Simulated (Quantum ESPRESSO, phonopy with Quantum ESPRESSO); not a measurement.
# BeS (F-43m): a volume series of phonon spectra, part 7 of 9

Which modes of BeS drive its thermal expansion?

What experiment has found for this phase:
- heat capacity C_P per formula unit 34.2 J/mol/K and bulk modulus 105 GPa near room temperature (given in “High-Throughput Prediction of Finite-Temperature Properties using the Quasi-Harmonic Approximation”, 2016, arXiv:1603.06924)

Quantum ESPRESSO 7.5; DFT PBE+D3(BJ), scalar-relativistic, plane waves, GBRV ultrasoft pseudopotentials.

So far. Step 14 (Phonons, V/V0 1.015): The time given is that of the 2 pw.x runs on displaced cells behind this step. Step 15 (Self-consistent run, V/V0 0.985): The run ends at a pressure of 1.55 GPa.

The database entry behind the starting cell differs from later determinations by our own check (0.1 to 0.3 % short, probably kX units), so it need not match the best structure at ambient conditions.

### 17. Born charges and dielectric tensor

In a polar crystal the Born charges and ε∞ give the long-range dipole term that a finite supercell misses. They are those of this k-mesh and were not tested on a denser one; where the gap is small they converge slowly, and the LO modes with them.

File ph.in:

```
phonons
 &inputph
    prefix='x',
    outdir='./tmp',
    fildyn='x.dyn',
    tr2_ph=1.0d-18,
    epsil=.true.,
 /
0.000000000 0.000000000 0.000000000
```

File scf.in:

```
 &control
    calculation='scf',
    prefix='x',
    outdir='./tmp',
    pseudo_dir='./pseudo',
    tprnfor=.true.,
    tstress=.true.,
 /
 &system
    ibrav=0,
    nat=2,
    ntyp=2,
    ecutwfc=45.0,
    ecutrho=270.0,
    occupations='fixed',
    nbnd=7,
    vdw_corr='grimme-d3',
    dftd3_version=4,
    dftd3_threebody=.false.,
 /
 &electrons
    conv_thr=1.0d-12,
    mixing_beta=0.7,
    electron_maxstep=100,
 /
ATOMIC_SPECIES
 Be      9.0122  Be.upf
 S      32.0600  S.upf
CELL_PARAMETERS angstrom
     0.000000000    2.396519642    2.396519642
     2.396519642    0.000000000    2.396519642
     2.396519642    2.396519642    0.000000000
ATOMIC_POSITIONS crystal
 Be     0.000000000   0.000000000   0.000000000
 S      0.250000000   0.250000000   0.250000000
K_POINTS automatic
 8 8 8 0 0 0
```

Command:

```sh
$ OMP_NUM_THREADS=1 mpirun -n 8 ph.x -nk 8 -in ph.in > ph.out
```

The program printed:

```text
[banner, memory and clock lines left out]
Program PHONON v.7.5

     ./tmp/x.save/

     IMPORTANT: XC functional enforced from input :
     Exchange-correlation= PBE
                           (   1   4   3   4   0   0   0)
     Any further DFT definition will be discarded
     Please, verify this is what you really want

     G-vector sticks info

     Reading collected, re-writing distributed wavefunctions in ./tmp/

     Number and degeneracy of irreps per q-point
       N         xq(1)         xq(2)         xq(3)   N irreps
[...]
freq (    1) =      -0.313774 [THz] =     -10.466383 [cm-1]
     freq (    2) =      -0.313774 [THz] =     -10.466383 [cm-1]
     freq (    3) =      -0.313774 [THz] =     -10.466383 [cm-1]
     freq (    4) =      18.036711 [THz] =     601.639923 [cm-1]
     freq (    5) =      18.036711 [THz] =     601.639923 [cm-1]
     freq (    6) =      18.036711 [THz] =     601.639923 [cm-1]
 **************************************************************************

     Mode symmetry, T_d (-43m)  point group:

     freq (   1-   3) =        -10.5  [cm-1]   --> T_2  G_15 P_4   I+R
     freq (   4-   6) =        601.6  [cm-1]   --> T_2  G_15 P_4   I+R
```

Wall time 24 s (8 MPI ranks of Arm Neoverse V1, shared host); 3.1 min of CPU time.

The Born charges sum to zero within 0.0018 e; the rest is removed before use. Acoustic frequencies in this log differ from zero by the error of the sum rule, which ph.x does not impose.

### 18. Forces on a displaced cell

One atom (for the harmonic constants) or a pair of atoms (for the cubic ones) is moved by a few hundredths of an ångström; the forces on all atoms give a column of force constants. The threshold is tight because the forces are small.

System of this step: BeS. It takes space group Cm (No. 8, monoclinic). Conventional cell: a = 11.741 Å, b = 6.778 Å, c = 6.778 Å, α = 90.00°, β = 125.26°, γ = 90.00°. Be has 4 S at 2.06 to 2.09 Å nearest. Nearest to Be lie 4 S at 2.08 Å. Be has 4 S at 2.08 Å nearest. Be has 4 S at 2.08 Å nearest. Farther neighbours and most contacts between anions are not listed.

File disp-00001.in:

```
 &control
    calculation='scf',
    prefix='x',
    outdir='./tmp',
    pseudo_dir='./pseudo',
    tprnfor=.true.,
    disk_io='none',
 /
 &system
    ibrav=0,
    nat=16,
    ntyp=2,
    ecutwfc=45.0,
    ecutrho=270.0,
    occupations='fixed',
    nbnd=42,
    vdw_corr='grimme-d3',
    dftd3_version=4,
    dftd3_threebody=.false.,
 /
 &electrons
    conv_thr=1.0d-11,
    mixing_beta=0.7,
    electron_maxstep=100,
 /
ATOMIC_SPECIES
 Be      9.0122  Be.upf
 S      32.0600  S.upf
CELL_PARAMETERS angstrom
     0.000000000    4.793039284    4.793039284
     4.793039284    0.000000000    4.793039284
     4.793039284    4.793039284    0.000000000
ATOMIC_POSITIONS crystal
 Be     0.002950557   0.000000000   0.000000000
 Be     0.500000000   0.000000000   0.000000000
 Be     0.000000000   0.500000000   0.000000000
 Be     0.500000000   0.500000000   0.000000000
 Be     0.000000000   0.000000000   0.500000000
 Be     0.500000000   0.000000000   0.500000000
 Be     0.000000000   0.500000000   0.500000000
 Be     0.500000000   0.500000000   0.500000000
 S      0.125000000   0.125000000   0.125000000
 S      0.625000000   0.125000000   0.125000000
 S      0.125000000   0.625000000   0.125000000
 S      0.625000000   0.625000000   0.125000000
 S      0.125000000   0.125000000   0.625000000
 S      0.625000000   0.125000000   0.625000000
 S      0.125000000   0.625000000   0.625000000
 S      0.625000000   0.625000000   0.625000000
K_POINTS automatic
 3 3 3 0 0 0
```

Command:

```sh
$ OMP_NUM_THREADS=1 mpirun -n 4 pw.x -nk 4 -in disp-00001.in > disp-00001.out
```

The program printed:

```text
[banner, memory and clock lines left out]
Program PWSCF v.7.5

     Message from routine setup:
     using ibrav=0 with symmetry is DISCOURAGED, use correct ibrav instead

     G-vector sticks info

     bravais-lattice index     =            0
     lattice parameter (alat)  =      12.8093  a.u.
     unit-cell volume          =    1486.1394 (a.u.)^3
     number of atoms/cell      =           16
     number of atomic types    =            2
     number of electrons       =        80.00
[...]
atom    1 type  1   force =    -0.00026108   -0.00580128   -0.00580128
     atom    2 type  1   force =     0.00000436    0.00081588    0.00081588
     atom    3 type  1   force =     0.00039266   -0.00055659    0.00042627
[...]
atom   15 type  2   force =    -0.00001657   -0.00000682   -0.00000682
     atom   16 type  2   force =     0.00001762   -0.00000662   -0.00000662

     Total force =     0.009858     Total SCF correction =     0.000001
     Message from routine punch:
     Nothing written, as per user request (disk_io='none')
[key lines of the parts left out:]
!    total energy              =    -420.36840090 Ry
convergence has been achieved in  14 iterations
```

The job ended after 61 s (4 MPI ranks; 4.1 min of CPU time).

### 19. Phonons, V/V0 0.985

This step: DFT PBE+D3(BJ), scalar-relativistic, plane waves, GBRV ultrasoft pseudopotentials (phonopy with Quantum ESPRESSO 4.10.0 / 7.5).

It took 61 s on 8 threads.

Phonopy, LO-TO term from ph.x's tensors. The phonon branches at the labelled points (cm⁻¹):

| point | branch 1 | branch 2 | branch 3 | branch 4 | branch 5 | branch 6 |
| --- | --- | --- | --- | --- | --- | --- |
| Γ | 0 | 0 | 0 | 602 | 602 | 692 |
| halfway | 156 | 156 | 272 | 579 | 579 | 690 |
| X | 231 | 231 | 390 | 553 | 553 | 685 |
| halfway | 226 | 253 | 382 | 556 | 559 | 674 |
| U | 214 | 293 | 364 | 564 | 575 | 649 |
| jump to K | 214 | 293 | 364 | 564 | 575 | 649 |
| halfway | 130 | 198 | 279 | 591 | 594 | 659 |
| Γ | 0 | 0 | 0 | 602 | 602 | 692 |
| halfway | 114 | 114 | 264 | 594 | 594 | 670 |
| L | 162 | 162 | 386 | 585 | 585 | 640 |
| halfway | 195 | 252 | 368 | 574 | 597 | 627 |
| W | 266 | 269 | 357 | 559 | 599 | 628 |
| halfway | 248 | 249 | 376 | 556 | 568 | 664 |
| X | 231 | 231 | 390 | 553 | 553 | 685 |

The phonon branches as a text plot (rows in cm⁻¹):

```
    677 |****************        ************                ****
    649 |                **   ***            ********       *
    620 |                  ***                       *******
    591 |*******           **********************************
    562 |       ************                          ***********
    533 |
    505 |
    476 |
    447 |
    418 |
    389 |          ******                       ******       ****
    360 |         *      ***                   *      *******
    332 |       **          **
    303 |                 **  **             **
    274 |     **        **  **  *           *          ******
    245 |            ***      **                      *  *   ****
    216 |    *    *** *****      **        *         * **
    187 |       **         ***  *                   ***
    159 |  ** **              ** ****          ******
    130 |    *                  *        **  **
    101 |                        ****      **
     72 | ***                      ***  ***
     43 | *                          *  *
     14 |*                            **
         Γ           X  U|K            Γ         L        W     X
```

No mode is imaginary beyond numerical noise along the path. The highest zone-centre mode (no LO–TO term) moved by +2.2 % for a volume change of -1.5 %.

The time given is that of the 2 pw.x runs on displaced cells behind this step.

### 20. Self-consistent run, V/V0 1.03

A tight ground state at this cell gives the energy of this member; its pressure is the stress at this cutoff, which can carry an offset from the finite basis.

This step: DFT PBE+D3(BJ), scalar-relativistic, plane waves, GBRV ultrasoft pseudopotentials (Quantum ESPRESSO 7.5).

System of this step: BeS. It takes space group F-43m (No. 216, cubic). Conventional cell: a = 4.865 Å, b = 4.865 Å, c = 4.865 Å, α = 90.00°, β = 90.00°, γ = 90.00°. Nearest to Be lie 4 S at 2.11 Å. Nearest to S lie 4 Be at 2.11 Å. Farther neighbours and most contacts between anions are not listed.

scf.in, as its differences from that of step 17:

```diff
@@ -29,5 +29,5 @@
 CELL_PARAMETERS angstrom
-     0.000000000    2.396519642    2.396519642
-     2.396519642    0.000000000    2.396519642
-     2.396519642    2.396519642    0.000000000
+     0.000000000    2.432472790    2.432472790
+     2.432472790    0.000000000    2.432472790
+     2.432472790    2.432472790    0.000000000
 ATOMIC_POSITIONS crystal
```

Command:

```sh
$ OMP_NUM_THREADS=1 mpirun -n 8 pw.x -nk 8 -in scf.in > scf.out
```

The program printed:

```text
[banner, memory and clock lines left out]
Program PWSCF v.7.5

     Message from routine setup:
     using ibrav=0 with symmetry is DISCOURAGED, use correct ibrav instead

     G-vector sticks info

     bravais-lattice index     =            0
     lattice parameter (alat)  =       6.5007  a.u.
     unit-cell volume          =     194.2543 (a.u.)^3
     number of atoms/cell      =            2
     number of atomic types    =            2
     number of electrons       =        10.00
[...]
atom    2 type  2   force =    -0.00000000    0.00000000    0.00000000

     Total force =     0.000000     Total SCF correction =     0.000000

     Computing stress (Cartesian axis) and pressure

          total   stress  (Ry/bohr**3)                   (kbar)     P=      -28.03
  -0.00019052  -0.00000000   0.00000000          -28.03       -0.00        0.00
  -0.00000000  -0.00019052   0.00000000           -0.00      -28.03        0.00
   0.00000000   0.00000000  -0.00019052            0.00        0.00      -28.03

     XML data file, charge density, pseudopotentials, collected wavefunctions
[key lines of the parts left out:]
!    total energy              =     -52.54589314 Ry
convergence has been achieved in  12 iterations
```

The job ended after 2.3 s (8 MPI ranks; 18 s of CPU time).

The run ends at a pressure of -2.80 GPa.

### 21. Ph1.030 field d3hess

File d3hess.in:

```
 &input
    prefix='x',
    outdir='./tmp',
    step=0.001,
 /
```

Command:

```sh
$ d3hess.x -in d3hess.in > d3hess.out
```

The program printed:

```text
[banner, memory and clock lines left out]
Program d3hess v.7.5

     ./tmp/x.save/

     IMPORTANT: XC functional enforced from input :
     Exchange-correlation= PBE
                           (   1   4   3   4   0   0   0)
     Any further DFT definition will be discarded
     Please, verify this is what you really want

     G-vector sticks info

     Differentiation step:           0.001000000000
     DFT-D3 version:    4
     DFT-D3 threebody: F
     Using a general (and memory consuming) algorithm for any q

 |G(force)| =   1.0401447361473522E-002  supercell gradient
[...]
|H(unit cell)| =   2.2115575711908819E-007
[...]
|H(unit cell)| =   2.2115575712895170E-007
     Displacement step:    2   3  -1

 |G(force)| =   1.0402048866662662E-002  supercell gradient
 |G(force)| =   1.0666305057223144E-007  supercell gradient for atoms in the unit cell
 |G(force)| =   1.0666305057223144E-007  unit cell gradient
     Displacement step:    2   3   1

 |G(force)| =   1.0401051014313621E-002  supercell gradient
 |G(force)| =   1.2229726845297053E-007  supercell gradient for atoms in the unit cell
 |G(force)| =   1.2229726845297053E-007  unit cell gradient
 |H(unit cell)| =   2.2115575712259816E-007

     Writing Hessian on file: ./tmp/x.hess
```

Elapsed: 2.1 s, on 1 thread.

### 22. Born charges and dielectric tensor

In a polar crystal the Born charges and ε∞ give the long-range dipole term that a finite supercell misses. They are those of this k-mesh and were not tested on a denser one; where the gap is small they converge slowly, and the LO modes with them.

ph.in is that of step 17.

scf.in is that of step 20.

Command:

```sh
$ OMP_NUM_THREADS=1 mpirun -n 8 ph.x -nk 8 -in ph.in > ph.out
```

The program printed:

```text
[banner, memory and clock lines left out]
Program PHONON v.7.5

     ./tmp/x.save/

     IMPORTANT: XC functional enforced from input :
     Exchange-correlation= PBE
                           (   1   4   3   4   0   0   0)
     Any further DFT definition will be discarded
     Please, verify this is what you really want

     G-vector sticks info

     Reading collected, re-writing distributed wavefunctions in ./tmp/

     Number and degeneracy of irreps per q-point
       N         xq(1)         xq(2)         xq(3)   N irreps
[...]
freq (    1) =      -0.534436 [THz] =     -17.826862 [cm-1]
     freq (    2) =      -0.534436 [THz] =     -17.826862 [cm-1]
     freq (    3) =      -0.534436 [THz] =     -17.826862 [cm-1]
     freq (    4) =      16.898017 [THz] =     563.657175 [cm-1]
     freq (    5) =      16.898017 [THz] =     563.657175 [cm-1]
     freq (    6) =      16.898017 [THz] =     563.657175 [cm-1]
 **************************************************************************

     Mode symmetry, T_d (-43m)  point group:

     freq (   1-   3) =        -17.8  [cm-1]   --> T_2  G_15 P_4   I+R
     freq (   4-   6) =        563.7  [cm-1]   --> T_2  G_15 P_4   I+R
```

The job ended after 24 s (8 MPI ranks; 3.2 min of CPU time).

The Born charges sum to zero within 0.0024 e; the rest is removed before use. Acoustic frequencies in this log differ from zero by the error of the sum rule, which ph.x does not impose.

### 23. Forces on a displaced cell

One atom (for the harmonic constants) or a pair of atoms (for the cubic ones) is moved by a few hundredths of an ångström; the forces on all atoms give a column of force constants. The threshold is tight because the forces are small.

System of this step: BeS. The structure is monoclinic, space group Cm (No. 8). Conventional cell: a = 11.917 Å, b = 6.880 Å, c = 6.880 Å, α = 90.00°, β = 125.26°, γ = 90.00°. Nearest to Be lie 4 S at 2.09 to 2.12 Å. Nearest to Be lie 4 S at 2.11 Å. Be has 4 S at 2.11 Å nearest. Nearest to Be lie 4 S at 2.11 Å. Farther neighbours and most contacts between anions are not listed.

disp-00001.in, as its differences from that of step 18:

```diff
@@ -29,7 +29,7 @@
 CELL_PARAMETERS angstrom
-     0.000000000    4.793039284    4.793039284
-     4.793039284    0.000000000    4.793039284
-     4.793039284    4.793039284    0.000000000
+     0.000000000    4.864945581    4.864945581
+     4.864945581    0.000000000    4.864945581
+     4.864945581    4.864945581    0.000000000
 ATOMIC_POSITIONS crystal
- Be     0.002950557   0.000000000   0.000000000
+ Be     0.002906946   0.000000000   0.000000000
  Be     0.500000000   0.000000000   0.000000000
```

Command:

```sh
$ OMP_NUM_THREADS=1 mpirun -n 4 pw.x -nk 4 -in disp-00001.in > disp-00001.out
```

The program printed:

```text
[banner, memory and clock lines left out]
Program PWSCF v.7.5

     Message from routine setup:
     using ibrav=0 with symmetry is DISCOURAGED, use correct ibrav instead

     G-vector sticks info

     bravais-lattice index     =            0
     lattice parameter (alat)  =      13.0015  a.u.
     unit-cell volume          =    1554.0341 (a.u.)^3
     number of atoms/cell      =           16
     number of atomic types    =            2
     number of electrons       =        80.00
[...]
atom    1 type  1   force =    -0.00022317   -0.00513660   -0.00513660
     atom    2 type  1   force =     0.00000406    0.00080040    0.00080040
     atom    3 type  1   force =     0.00038751   -0.00055365    0.00041556
[...]
atom   15 type  2   force =    -0.00001693   -0.00000619   -0.00000619
     atom   16 type  2   force =     0.00001724   -0.00000610   -0.00000610

     Total force =     0.008652     Total SCF correction =     0.000007
     Message from routine punch:
     Nothing written, as per user request (disk_io='none')
[key lines of the parts left out:]
!    total energy              =    -420.36547999 Ry
convergence has been achieved in  14 iterations
```

Run time: 61 s. Hardware: 4 MPI ranks; 4.1 min of CPU time.

### 24. Phonons, V/V0 1.03

This step: DFT PBE+D3(BJ), scalar-relativistic, plane waves, GBRV ultrasoft pseudopotentials (phonopy with Quantum ESPRESSO 4.10.0 / 7.5).

It took 63 s on 8 threads.

No mode is imaginary beyond numerical noise along the path. The highest zone-centre mode (no LO–TO term) moved by -4.2 % for a volume change of +3.0 %.

The time given is that of the 2 pw.x runs on displaced cells behind this step.

### 25. Self-consistent run, V/V0 0.97

A tight ground state at this cell gives the energy of this member; its pressure is the stress at this cutoff, which can carry an offset from the finite basis.

This step: DFT PBE+D3(BJ), scalar-relativistic, plane waves, GBRV ultrasoft pseudopotentials (Quantum ESPRESSO 7.5).

System of this step: BeS. It takes space group F-43m (No. 216, cubic). Conventional cell: a = 4.769 Å, b = 4.769 Å, c = 4.769 Å, α = 90.00°, β = 90.00°, γ = 90.00°. Be has 4 S at 2.06 Å nearest. Nearest to S lie 4 Be at 2.06 Å. Farther neighbours and most contacts between anions are not listed.

scf.in, as its differences from that of step 22:

```diff
@@ -29,5 +29,5 @@
 CELL_PARAMETERS angstrom
-     0.000000000    2.432472790    2.432472790
-     2.432472790    0.000000000    2.432472790
-     2.432472790    2.432472790    0.000000000
+     0.000000000    2.384292288    2.384292288
+     2.384292288    0.000000000    2.384292288
+     2.384292288    2.384292288    0.000000000
 ATOMIC_POSITIONS crystal
```

Command:

```sh
$ OMP_NUM_THREADS=1 mpirun -n 8 pw.x -nk 8 -in scf.in > scf.out
```

The program printed:

```text
[banner, memory and clock lines left out]
Program PWSCF v.7.5

     Message from routine setup:
     using ibrav=0 with symmetry is DISCOURAGED, use correct ibrav instead

     G-vector sticks info

     bravais-lattice index     =            0
     lattice parameter (alat)  =       6.3720  a.u.
     unit-cell volume          =     182.9385 (a.u.)^3
     number of atoms/cell      =            2
     number of atomic types    =            2
     number of electrons       =        10.00
[...]
atom    2 type  2   force =     0.00000000    0.00000000   -0.00000000

     Total force =     0.000000     Total SCF correction =     0.000000

     Computing stress (Cartesian axis) and pressure

          total   stress  (Ry/bohr**3)                   (kbar)     P=       32.21
   0.00021895   0.00000000   0.00000000           32.21        0.00        0.00
   0.00000000   0.00021895   0.00000000            0.00       32.21        0.00
   0.00000000   0.00000000   0.00021895            0.00        0.00       32.21

     XML data file, charge density, pseudopotentials, collected wavefunctions
[key lines of the parts left out:]
!    total energy              =     -52.54582229 Ry
convergence has been achieved in  12 iterations
```

Run time: 2.3 s. Hardware: 8 MPI ranks; 18 s of CPU time.

The run ends at a pressure of 3.22 GPa.

### 26. Ph0.970 field d3hess

d3hess.in is that of step 21.

Command:

```sh
$ d3hess.x -in d3hess.in > d3hess.out
```

The program printed:

```text
[banner, memory and clock lines left out]
Program d3hess v.7.5

     ./tmp/x.save/

     IMPORTANT: XC functional enforced from input :
     Exchange-correlation= PBE
                           (   1   4   3   4   0   0   0)
     Any further DFT definition will be discarded
     Please, verify this is what you really want

     G-vector sticks info

     Differentiation step:           0.001000000000
     DFT-D3 version:    4
     DFT-D3 threebody: F
     Using a general (and memory consuming) algorithm for any q

 |G(force)| =   1.0966734575822678E-002  supercell gradient
[...]
|H(unit cell)| =   2.7038891052776700E-007
[...]
|H(unit cell)| =   2.7038891052782540E-007
     Displacement step:    2   3  -1

 |G(force)| =   1.0967396387037316E-002  supercell gradient
 |G(force)| =   1.3120802660100038E-007  supercell gradient for atoms in the unit cell
 |G(force)| =   1.3120802660100038E-007  unit cell gradient
     Displacement step:    2   3   1

 |G(force)| =   1.0966326842875594E-002  supercell gradient
 |G(force)| =   1.4712997109391149E-007  supercell gradient for atoms in the unit cell
 |G(force)| =   1.4712997109391149E-007  unit cell gradient
 |H(unit cell)| =   2.7038891052128853E-007

     Writing Hessian on file: ./tmp/x.hess
```

It took 2.3 s on 1 thread.

(Part 7 of 9 ends here.)

[Logs are printed without paths, hosts, clocks, repeated set-up lines and the standing remarks that a program may print on its own settings, such as how far it seeks lower states.]

[Hosts, paths, dates, database ids (printed as entryN), source tags and the programs' standing remarks are cut or masked in the printed files.]

[A step with changed settings may run another functional than the one named; its input shows which.]

[Of the runs on displaced cells, only some may be shown.]
